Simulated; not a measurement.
## MnV (Pm-3m): heat capacity C_V against temperature, fitted and tested on a withheld row

System: MnV (Pm-3m), 1 Mn and 1 V in the cell. Cell as run: a = 2.837, b = 2.837, c = 2.837 Å, angles 90.0, 90.0, 90.0°, 2 atoms. From the study “MnV (Pm-3m): phonons and vibrational spectra”.

Method: DFT PBEsol, scalar-relativistic, plane waves, PAW; PAW set soft_1. Settings shared by all rows: cutoff 420 eV, 16×16×16 k-mesh, 4×4×4 q-mesh, Methfessel-Paxton occupations, smearing width 0.2 eV, PAW set soft 1. This run has no spin polarisation, although Mn and V can carry a moment. The phonon runs are without spin polarisation, although Mn and V often carries a moment. These are harmonic frequencies at zero temperature: anharmonic shifts, linewidths and thermal expansion are left out.

Harmonic thermodynamic functions per atom, from the density of states. Interpolated from a 4×4×4 q mesh.

The table, with one value held back:

```
temperature (K)  heat capacity C_V (J/mol-atom/K)
              0                              0.00
             50                              1.61
            100                              9.13
            200                             18.66
            300                             21.84
            400                             23.12
            500                             23.76
            600                                 ?
            700                             24.33
            800                             24.47
            900                             24.57
           1000                             24.64
```

Q: What heat capacity C_V should the row at temperature = 600 K hold? Fit a suitable law to the other rows.

**Law.** At high temperature the harmonic heat capacity approaches 3R as C_V = 3R (1 − Θ²/20T² + b/T⁴), a parabola in 1/T², with Θ the second-moment Debye temperature. Only rows above 0.85 × 3R are used. In symbols, C_V = c0 + c1 w + c2 w², w = 10⁴/T², with heat capacity C_V in J/mol-atom/K.

**Fit.** Least squares on 7 rows gives c0 = 24.9452, c1 = -30.7069 and c2 = 24.7994.

```csv
temperature (K),w,computed,fit,computed − fit
300,0.11111,21.84,21.839,0.001
400,0.0625,23.12,23.123,-0.003
500,0.04,23.76,23.757,0.003
700,0.020408,24.33,24.329,0.001
800,0.015625,24.47,24.471,-0.001
900,0.012346,24.57,24.570,0.000
1000,0.01,24.64,24.641,-0.001
```

The intercept, 24.95, stands against 3R = 24.94 J/(mol K). From the linear term, Θ = √(−20 × 10⁴ c1 / c0) = 496 K.

**Prediction.** At temperature = 600 K, w = 0.027778, so the law predicts 24.111 J/mol-atom/K. The computed value is 24.11 J/mol-atom/K, within one unit of its last digit of the prediction. The row lies between fitted rows, so this is an interpolation. The miss is of the size of the rounding of the printed values.

Run time: 8.2 min on 4 threads of Arm Neoverse V1, shared host (DFPT phonons, PBEsol, MnV, 2 atoms, k-mesh 16×16×16, cutoff 420 eV, q-mesh 4×4×4).

[Logs are printed without paths, hosts, clocks, repeated set-up lines and the standing remarks that a program may print on its own settings, such as how far it seeks lower states.]

[Hosts, paths, dates, database ids (printed as entryN), source tags and the programs' standing remarks are cut or masked in the printed files.]
